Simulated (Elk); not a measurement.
# Bands of CaMnBi2 in the lowest magnetic state tried

Wanted: the exchange-split electronic structure of CaMnBi2.

Program: Elk 11.2.3 (patched build). Level of theory: PBE; all-electron APW+lo, Dirac cores, scalar-relativistic bands. Results are calculated unless marked as measured.

## Step 1: Starting point

It takes space group P4/nmm (No. 129, tetragonal). The conventional cell has a = 4.500 Å, b = 4.500 Å, c = 11.080 Å, α = 90.00°, β = 90.00°, γ = 90.00°. Nearest to Ca lie 8 Bi at 3.35 to 3.43 Å. Nearest to Mn lie 4 Bi at 2.87 Å and 4 Mn at 3.18 Å. Nearest to Bi lie 4 Bi at 3.18 Å and 4 Ca at 3.35 Å. Bi has 4 Mn at 2.87 Å and 4 Ca at 3.43 Å nearest. Farther neighbours are not listed.

## Step 2: The magnetic state

Bands and densities of states are read from a converged potential, so the magnetic state comes first.

This is the lowest of the starts that converged (antiferro +-).

The last three numbers of an atom's line are a seed field in its sphere. It points against the wanted moment and shrinks by the factor reducebf each loop.

Input file elk.in:

```
tasks
  0

xctype
  20

rgkmax
  7.0

nempty
  8

swidth
  0.001837

reducebf
  0.5

epsengy
  1e-05

maxscl
  100

lmaxi
  3

spinpol
  .true.

sppath
  './'

avec
  8.50376756082 0.00000000000 0.00000000000
  0.00000000000 8.50376756082 0.00000000000
  0.00000000000 0.00000000000 20.93816546085

atoms
  3
  'Ca.in'
  2
  0.0000000000 0.5000000000 0.7240000000   0.000000 0.000000 0.000000
  0.5000000000 0.0000000000 0.2760000000   0.000000 0.000000 0.000000
  'Mn.in'
  2
  0.0000000000 0.0000000000 0.0000000000   0.000000 0.000000 -0.175000
  0.5000000000 0.5000000000 0.0000000000   0.000000 0.000000 0.175000
  'Bi.in'
  4
  0.0000000000 0.0000000000 0.5000000000   0.000000 0.000000 0.000000
  0.5000000000 0.5000000000 0.5000000000   0.000000 0.000000 0.000000
  0.0000000000 0.5000000000 0.1615000000   0.000000 0.000000 0.000000
  0.5000000000 0.0000000000 0.8385000000   0.000000 0.000000 0.000000

ngridk
  8 8 4
```

On the command line:

```
$ OMP_NUM_THREADS=4 elk
```

Numbers of over 12 decimals in the logs are rounded to 6 here.

What it wrote:

```text
Warning(init1): few empty states an atom for a second variation :    8.000000000
 they are its basis, with spin, DFT+U, afieldc (12 by default), in Hartree-Fock and RDMFT; 30 and more for pressures
Warning(gndstate): the lowest level lies among the core levels :   -2.785665687      -2.888985216
 is it the species file's wish, or a core state in the basis a second time?
Warning(gndstate): core states of species 3 leak from the muffin-tin :   0.6882974465E-03

--- INFO.OUT ---
┌─────────────────────────┐
│ Elk code version 11.2.3 │
└─────────────────────────┘

All units are atomic (Hartree, Bohr, etc.)

┌─────────────────────────────────────────────────┐
│ Ground-state run starting from atomic densities │
└─────────────────────────────────────────────────┘

Lattice vectors :
   8.503767561       0.000000000       0.000000000
   0.000000000       8.503767561       0.000000000
   0.000000000       0.000000000       20.93816546

Species : 1 (Ca)
 parameters loaded from : Ca.in
 name : calcium
 nuclear charge    :   -20.00000000
 electronic charge :    20.00000000
 atomic mass :    73057.72475
 muffin-tin radius :    2.400000000
 number of radial points in muffin-tin :    993
 inner part over the whole radius :   0.9970789793E-02
 number on inner part of muffin-tin    :    698
 approximate nuclear radius :   0.6614485811E-04
 number of mesh points to nuclear radius :    321
 atomic positions (lattice), magnetic fields (Cartesian) :
  1 :   0.25000000  0.25000000  0.22400000    0.00000000  0.00000000  0.00000000
  2 :  -0.25000000 -0.25000000 -0.22400000    0.00000000  0.00000000  0.00000000

Species : 2 (Mn)
 parameters loaded from : Mn.in
 name : manganese
 nuclear charge    :   -25.00000000
 electronic charge :    25.00000000
 atomic mass :    100145.9370
 muffin-tin radius :    2.400000000
 number of radial points in muffin-tin :    993
 inner part over the whole radius :   0.9953723401E-02
 number on inner part of muffin-tin    :    700
 approximate nuclear radius :   0.7074591925E-04
 number of mesh points to nuclear radius :    330
 atomic positions (lattice), magnetic fields (Cartesian) :
  1 :   0.25000000 -0.25000000  0.50000000    0.00000000  0.00000000 -0.17500000
  2 :  -0.25000000  0.25000000  0.50000000    0.00000000  0.00000000  0.17500000

Species : 3 (Bi)
 parameters loaded from : Bi.in
 name : bismuth
 nuclear charge    :   -83.00000000
 electronic charge :    83.00000000
 atomic mass :    380947.9285
 muffin-tin radius :    2.800000000
 number of radial points in muffin-tin :   1393
 inner part over the whole radius :   0.9976520004E-02
 number on inner part of muffin-tin    :   1001
 approximate nuclear radius :   0.1052171418E-03
 number of mesh points to nuclear radius :    526
 atomic positions (lattice), magnetic fields (Cartesian) :
  1 :   0.25000000 -0.25000000  0.00000000    0.00000000  0.00000000  0.00000000
  2 :  -0.25000000  0.25000000  0.00000000    0.00000000  0.00000000  0.00000000
  3 :   0.25000000  0.25000000 -0.33850000    0.00000000  0.00000000  0.00000000
  4 :  -0.25000000 -0.25000000  0.33850000    0.00000000  0.00000000  0.00000000

Total number of atoms per unit cell :    8
Total muffin-tin volume :    599.4326335
 ratio of muffin-tin to unit cell volume :   0.3958940671

Spin treatment :
 spin-polarised
 global magnetic field (Cartesian) :    0.000000000       0.000000000       0.000000000
 collinear magnetisation in z-direction

Number of Bravais lattice symmetries :   16
Number of crystal symmetries         :   16
Crystal has inversion symmetry
Real symmetric eigensolver will be used

k-point grid :      8     8     4
k-point offset :    0.000000000       0.000000000       0.000000000
k-point set is reduced with full crystal symmetry group
Total number of k-points :       45

Muffin-tin radius times maximum |G+k| :    7.000000000
 using average radius
Maximum |G+k| for APW functions       :    2.692307692
Maximum (1/2)|G+k|²                   :    3.624260355
Maximum |G| for potential and density :    12.00000000
Constant for pseudocharge density :    8
 order of it for each species :   15  15  15
 order of it for pair densities of each species (exact exchange by exxq0 0: 15) :    8   8  11
Radial integration step length :    1

G-vector grid sizes :     35    35    80
Number of G-vectors :    44075

Maximum angular momentum used for
 APW functions            :    8
 outer part of muffin-tin :    6
 inner part of muffin-tin :    3

Number of empty states         :     64
Total number of valence states :    240
Total number of core states    :    312

Third-order local-orbitals added for an l without core states : T
Total number of local-orbitals :    122

Exchange-correlation functional :     20     0     0
 Perdew-Burke-Ernzerhof, Phys. Rev. Lett. 77, 3865 (1996)
 gradient requirement :    1
 generalised gradient approximation (GGA)

Smearing type :    3
 Fermi-Dirac
Smearing width :   0.1837000000E-02
Effective electronic temperature (K) :    580.0787206

Mixing type :    3
 Broyden mixing, J. Phys. A: Math. Gen. 17, L317 (1984)

Kohn-Sham potential initialised from atomic data

┌──────────────────────────────┐
│ Self-consistent loop started │
└──────────────────────────────┘

┌─────────────────┐
│ Loop number : 1 │
└─────────────────┘

Energies :
 Fermi                       :     0.80264554202561E-01
 sum of occupied eigenvalues :     -55683.032679202
 electron kinetic            :      104709.53168386
 core electron kinetic       :      103784.89867587
 Coulomb                     :     -192941.03089476
 Coulomb potential           :     -158050.71839307
 nuclear-nuclear             :     -6392.5709091190
 electron-nuclear            :     -215153.31031256
 Hartree                     :      28604.850326924
 Madelung                    :     -113915.67169822
 xc potential                :     -2341.6180958054
 xc effective B-field        :    -0.214472
 external B-field            :      0.000000
 exchange                    :     -1748.8702537930
 correlation                 :     -24.393772158296
 electron entropic           :    -0.28411910453232E-02
 total energy                :     -90004.766078040
 (external B-field energy excluded from total)

Density of states at Fermi energy :    268.6372131
 (states/Hartree/unit cell)

Estimated indirect band gap :   0.9167906863E-04
 from k-point 21 to k-point 27
Estimated direct band gap   :   0.3165776736E-02
 at k-point 38

Charges :
 core                        :    312.0000000
 valence                     :    110.0000000
 interstitial                :    12.21342189
 muffin-tins (core leakage)
  species : 1 (Ca)
   atom 1                    :    18.09243751     ( -0.1990219705E-06)
   atom 2                    :    18.09243751     ( -0.1990219705E-06)
  species : 2 (Mn)
   atom 1                    :    24.78677624     ( -0.2246777893E-06)
   atom 2                    :    24.78677624     ( -0.2246777893E-06)
  species : 3 (Bi)
   atom 1                    :    80.92683582     (  0.7087414231E-03)
   atom 2                    :    80.92683582     (  0.7087414231E-03)
   atom 3                    :    81.08723949     (  0.7157471499E-03)
   atom 4                    :    81.08723949     (  0.7157471499E-03)
 total in muffin-tins        :    409.7865781
 total calculated charge     :    421.9963099
 total charge                :    422.0000000
 error                       :   0.3690056441E-02

Moments :
 interstitial                :  -0.3297679945E-17
 muffin-tins
  species : 1 (Ca)
   atom 1                    :  -0.9153125990E-20
   atom 2                    :   0.9153125990E-20
  species : 2 (Mn)
   atom 1                    :    2.445688563
   atom 2                    :   -2.445688563
  species : 3 (Bi)
   atom 1                    :  -0.7386041209E-02
   atom 2                    :   0.7386041209E-02
   atom 3                    :  -0.6617857293E-19
   atom 4                    :   0.6617857293E-19
 total in muffin-tins        :   0.4432218481E-15
 total moment                :   0.4399241682E-15

[... earlier loops left out ...]

┌──────────────────┐
│ Loop number : 22 │
└──────────────────┘

Energies :
 Fermi                       :     0.209586
 sum of occupied eigenvalues :     -55643.880187534
 electron kinetic            :      104702.94286117
 core electron kinetic       :      103782.32448909
 Coulomb                     :     -192935.26128018
 Coulomb potential           :     -158029.57540141
 nuclear-nuclear             :     -6392.5709091190
 electron-nuclear            :     -215161.54210740
 Hartree                     :      28618.851736346
 Madelung                    :     -113920.47357947
 xc potential                :     -2316.6893919142
 xc effective B-field        :    -0.558256
 external B-field            :      0.000000
 exchange                    :     -1747.6979632341
 correlation                 :     -24.361058600008
 electron entropic           :    -0.46687962401635E-03
 total energy                :     -90004.377907717
 (external B-field energy excluded from total)

Density of states at Fermi energy :    42.16436171
 (states/Hartree/unit cell)

Estimated indirect band gap :   0.8088935388E-03
 from k-point 2 to k-point 17
Estimated direct band gap   :   0.7283707683E-02
 at k-point 1

Charges :
 core                        :    312.0000000
 valence                     :    110.0000000
 interstitial                :    13.10935960
 muffin-tins (core leakage)
  species : 1 (Ca)
   atom 1                    :    18.13671433     ( -0.1988417075E-06)
   atom 2                    :    18.13671433     ( -0.1988417075E-06)
  species : 2 (Mn)
   atom 1                    :    23.53608868     ( -0.2246774198E-06)
   atom 2                    :    23.53608868     ( -0.2246774198E-06)
  species : 3 (Bi)
   atom 1                    :    81.33117075     (  0.6833811719E-03)
   atom 2                    :    81.33117075     (  0.6833811719E-03)
   atom 3                    :    81.44134644     (  0.6882974465E-03)
   atom 4                    :    81.44134644     (  0.6882974465E-03)
 total in muffin-tins        :    408.8906404
 total calculated charge     :    421.9965271
 total charge                :    422.0000000
 error                       :   0.3472947905E-02

Moments :
 interstitial                :   0.1369681295E-16
 muffin-tins
  species : 1 (Ca)
   atom 1                    :  -0.2079067098E-19
   atom 2                    :   0.2079067098E-19
  species : 2 (Mn)
   atom 1                    :    3.876861800
   atom 2                    :   -3.876861800
  species : 3 (Bi)
   atom 1                    :  -0.8239758013E-02
   atom 2                    :   0.8239758013E-02
   atom 3                    :  -0.8441998601E-20
   atom 4                    :   0.8441998601E-20
 total in muffin-tins        :   0.8847089727E-15
 total moment                :   0.8984057857E-15

┌──────────────────────────────┐
│ Self-consistent loop stopped │
└──────────────────────────────┘

Warning : the lowest level lies among the core levels :   -2.785665687      -2.888985216

Warning : core states of species 3 leak from the muffin-tin :   0.6882974465E-03

Wrote STATE.OUT
```

Run time: 17 min. Hardware: 4 threads of Arm Neoverse V2, shared host; peak memory 0.85 GiB; 63 min of CPU time.

Spin moment in the muffin-tin sphere by atom:

| atom | spin moment in the muffin-tin sphere (μB) |
| --- | --- |
| Ca1 | 0.00 |
| Ca2 | 0.00 |
| Mn3 | 3.88 |
| Mn4 | -3.88 |
| Bi5 | -0.01 |
| Bi6 | 0.01 |
| Bi7 | 0.00 |
| Bi8 | 0.00 |

Numbers from this step:

| Item | Value |
| --- | --- |
| density of states at the Fermi level | 1.550 states/eV/cell |
| moment between the spheres | 0 μB |
| magnetization | 0 μB |
| final state | antiferromagnetic |

## Step 3: Levels along a path and on the mesh

The potential is kept. Point names follow a standard table for this cell's lattice and can differ from other conventions. The density of states is interpolated from the levels on the mesh (so its value at the Fermi level can differ from the smeared one of the ground-state run), and the bands are solved anew along a path of special points.

Changes to elk.in since step 2:

```diff
@@ -1,3 +1,7 @@
 tasks
-  0
+  10
+  20
+  15
+  33
+  73
 
@@ -46,4 +50,4 @@
   2
-  0.0000000000 0.0000000000 0.0000000000   0.000000 0.000000 -0.175000
-  0.5000000000 0.5000000000 0.0000000000   0.000000 0.000000 0.175000
+  0.0000000000 0.0000000000 0.0000000000   0.000000 0.000000 -0.000175
+  0.5000000000 0.5000000000 0.0000000000   0.000000 0.000000 0.000175
   'Bi.in'
@@ -57 +61,22 @@
   8 8 4
+
+wplot
+  300 60 1
+  -0.35000 0.25000
+
+plot1d
+  7 84
+  0.00000000 0.00000000 0.00000000
+  0.00000000 0.50000000 0.00000000
+  0.50000000 0.50000000 0.00000000
+  0.00000000 0.00000000 0.00000000
+  0.00000000 0.00000000 0.50000000
+  0.00000000 0.50000000 0.50000000
+  0.50000000 0.50000000 0.50000000
+
+plot3d
+  0 0 0
+  1 0 0
+  0 1 0
+  0 0 1
+  23 23 56
```

On the command line:

```
$ OMP_NUM_THREADS=4 elk
```

What it wrote:

```text
┌─────────────────────────────────┐
│ Elk code version 11.2.3 started │
└─────────────────────────────────┘

Info(readinput): the functional depends on the density's gradient
 muffin-tin radial points multiplied by    2.00000
 (not where nrmtscf is given)

┌───────────────────┐
│ Current task : 10 │
└───────────────────┘

Info(findsymcrys): atomic basis shift (lattice) :
  0.2500000000      0.7500000000      0.5000000000
See GEOMETRY.OUT for new atomic positions

Info(writedos):
 Total density of states written to TDOS.OUT

 Partial density of states written to PDOS_Sss_Aaaaa.OUT
 for all species and atoms

 Spin-quantisation axis :    0.000000000       0.000000000       1.000000000

 Eigenvalues of a random matrix symmetrised with the site
 symmetries in the Yₗₘ basis written to ELMIREP.OUT for all
 species and atoms. Degenerate eigenvalues correspond to
 irreducible representations of each site symmetry group

 Interstitial density of states written to IDOS.OUT

 Fermi energy is at zero in plots

 DOS units are states/Hartree/unit cell

┌───────────────────┐
│ Current task : 20 │
└───────────────────┘

Info(bandstr):
 Band structure plot written to BAND.OUT

 Fermi energy is at zero in plot

 Vertex location lines written to BANDLINES.OUT

┌───────────────────┐
│ Current task : 15 │
└───────────────────┘

Warning(init1): few empty states an atom for a second variation :    8.000000000
 they are its basis, with spin, DFT+U, afieldc (12 by default), in Hartree-Fock and RDMFT; 30 and more for pressures

Info(writelsj):
 muffin-tin L, S and J expectation values written to LSJ.OUT

┌───────────────────┐
│ Current task : 33 │
└───────────────────┘

Info(rhoplot): 3D density plot written to RHO3D.OUT

┌───────────────────┐
│ Current task : 73 │
└───────────────────┘

Info(vecplot):
 3D magnetisation density written to MAG3D.OUT

┌──────────────────┐
│ Elk code stopped │
└──────────────────┘
```

Wall time 4.3 min (4 threads); peak memory 1.2 GiB.

The electronic bands at the labelled points (eV, zero at the Fermi level; # counts the bands kept):

| point | up #15 | up #16 | up #17 | up #18 | down #15 | down #16 | down #17 | down #18 |
| --- | --- | --- | --- | --- | --- | --- | --- | --- |
| Γ | -0.17 | 0.02 | 0.45 | 0.51 | -0.17 | 0.02 | 0.45 | 0.51 |
| halfway | -0.34 | -0.28 | 0.79 | 0.96 | -0.34 | -0.28 | 0.79 | 0.96 |
| X | -0.38 | -0.34 | -0.32 | -0.27 | -0.38 | -0.34 | -0.32 | -0.27 |
| halfway | -1.20 | -0.95 | 0.53 | 0.54 | -1.20 | -0.95 | 0.53 | 0.54 |
| M | -1.17 | -1.16 | 0.30 | 0.30 | -1.17 | -1.16 | 0.30 | 0.30 |
| halfway | -0.49 | -0.45 | 0.49 | 0.88 | -0.49 | -0.45 | 0.49 | 0.88 |
| Γ | -0.17 | 0.02 | 0.45 | 0.51 | -0.17 | 0.02 | 0.45 | 0.51 |
| halfway | -0.33 | -0.04 | 0.47 | 0.64 | -0.33 | -0.04 | 0.47 | 0.64 |
| Z | -0.32 | -0.08 | 0.48 | 0.81 | -0.32 | -0.08 | 0.48 | 0.81 |
| halfway | -0.43 | -0.14 | 0.79 | 0.83 | -0.43 | -0.14 | 0.79 | 0.83 |
| R | -0.36 | -0.29 | -0.21 | -0.07 | -0.36 | -0.29 | -0.21 | -0.07 |
| 0.47 of the way | -0.88 | -0.62 | 0.52 | 0.56 | -0.88 | -0.62 | 0.52 | 0.56 |
| A | -1.38 | -1.25 | 0.21 | 0.21 | -1.38 | -1.25 | 0.21 | 0.21 |

The density of states has structure finer than the step of the table below, so its rows give means over 0.5 eV, whole bins alone (the curve runs from -9.52 to 6.75 eV). Peaks (eV: height): up = down -2.99: 8.43, 1.09: 6.04, 4.08: 4.60, 5.66: 4.66; Ca1 p up -2.99: 0.0163, -1.80: 0.0152, 4.08: 0.0214, 6.26: 0.0535; Ca1 p down -2.99: 0.0163, -1.80: 0.0152, 4.08: 0.0213, 6.26: 0.0533; Mn3 d up -2.99: 4.68; Mn3 d down 0.71: 2.18, 1.09: 4.10.

The density of states by energy, zero at the Fermi level; means over each step; values in states/eV/cell:

| energy (eV) | up = down | Ca1 p up | Ca1 p down | Mn3 d up | Mn3 d down | Bi5 p up | Bi5 p down |
| --- | --- | --- | --- | --- | --- | --- | --- |
| -9.0 | 0.281 | 2.3e-4 | 2.3e-4 | 0 | 0 | 0.00402 | 0.00404 |
| -8.5 | 0.208 | 9.0e-5 | 9.0e-5 | 0 | 0 | 0.00194 | 0.00195 |
| -8.0 | 0.0379 | 0 | 0 | 0 | 0 | 1.5e-4 | 1.5e-4 |
| -7.5 | 0 | 0 | 0 | 0 | 0 | 0 | 0 |
| -7.0 | 0 | 0 | 0 | 0 | 0 | 0 | 0 |
| -6.5 | 0 | 0 | 0 | 0 | 0 | 0 | 0 |
| -6.0 | 0 | 0 | 0 | 0 | 0 | 0 | 0 |
| -5.5 | 0 | 0 | 0 | 0 | 0 | 0 | 0 |
| -5.0 | 1.5e-4 | 0 | 0 | 0 | 0 | 3.5e-5 | 3.5e-5 |
| -4.5 | 0.867 | 0.00189 | 0.00191 | 0.0323 | 0.00763 | 0.0895 | 0.0874 |
| -4.0 | 3.30 | 0.00770 | 0.00770 | 0.348 | 0.0328 | 0.134 | 0.137 |
| -3.5 | 2.44 | 0.00469 | 0.00469 | 0.839 | 0.0269 | 0.121 | 0.117 |
| -3.0 | 6.20 | 0.0102 | 0.0102 | 3.56 | 0.0552 | 0.153 | 0.174 |
| -2.5 | 4.15 | 0.00927 | 0.00927 | 2.13 | 0.0363 | 0.232 | 0.230 |
| -2.0 | 3.36 | 0.0128 | 0.0128 | 0.879 | 0.110 | 0.203 | 0.178 |
| -1.5 | 3.12 | 0.0114 | 0.0114 | 0.390 | 0.197 | 0.225 | 0.175 |
| -1.0 | 3.34 | 0.00996 | 0.00997 | 0.292 | 0.298 | 0.244 | 0.324 |
| -0.5 | 2.67 | 0.00571 | 0.00571 | 0.257 | 0.374 | 0.223 | 0.211 |
| 0.0 | 0.698 | 0.00115 | 0.00114 | 0.0272 | 0.105 | 0.0785 | 0.0801 |
| 0.5 | 3.27 | 0.00505 | 0.00503 | 0.0921 | 1.56 | 0.159 | 0.157 |
| 1.0 | 4.38 | 0.00501 | 0.00501 | 0.137 | 2.72 | 0.0792 | 0.0667 |
| 1.5 | 3.23 | 0.00353 | 0.00353 | 0.0684 | 1.65 | 0.0933 | 0.0944 |
| 2.0 | 1.24 | 0.00276 | 0.00277 | 0.0168 | 0.310 | 0.0731 | 0.0756 |
| 2.5 | 2.97 | 0.0104 | 0.0104 | 0.0480 | 0.361 | 0.0911 | 0.0895 |
| 3.0 | 3.41 | 0.0154 | 0.0153 | 0.0538 | 0.337 | 0.101 | 0.0987 |
| 3.5 | 3.50 | 0.0142 | 0.0142 | 0.0477 | 0.258 | 0.105 | 0.106 |
| 4.0 | 3.82 | 0.0172 | 0.0172 | 0.0445 | 0.198 | 0.116 | 0.116 |
| 4.5 | 3.72 | 0.0151 | 0.0151 | 0.0318 | 0.108 | 0.0881 | 0.0878 |
| 5.0 | 3.91 | 0.0165 | 0.0166 | 0.0312 | 0.0981 | 0.104 | 0.0977 |
| 5.5 | 4.26 | 0.0244 | 0.0242 | 0.0358 | 0.0946 | 0.131 | 0.141 |
| 6.0 | 3.55 | 0.0377 | 0.0377 | 0.0267 | 0.0646 | 0.103 | 0.104 |

## Step 4: Results

```
state          : antiferromagnetic
largest moment : 3.88 μB
```

Right at the Fermi level (the table gives means over its steps) the density of states is 0.72 states/eV a cell for spin up and 0.72 for spin down. Within the window shown, the centres of the Mn3 d states of the two spins lie 3.5 eV apart, a rough measure of the splitting of the spins. The state is the lowest of the starts that converged. These are Kohn–Sham levels without spin–orbit coupling.

[Logs and program files are shortened in this print: banners, set-up blocks, solver, clock and traceback lines can be left out without a mark of their own.]

[Logs are printed without paths, hosts, clocks, repeated set-up lines and the standing remarks that a program may print on its own settings, such as how far it seeks lower states.]

[Hosts, paths, dates, database ids (printed as entryN), source tags and the programs' standing remarks are cut or masked in the printed files.]

[Where a cell is said to come from a database of computed structures, the database is the Materials Project.]
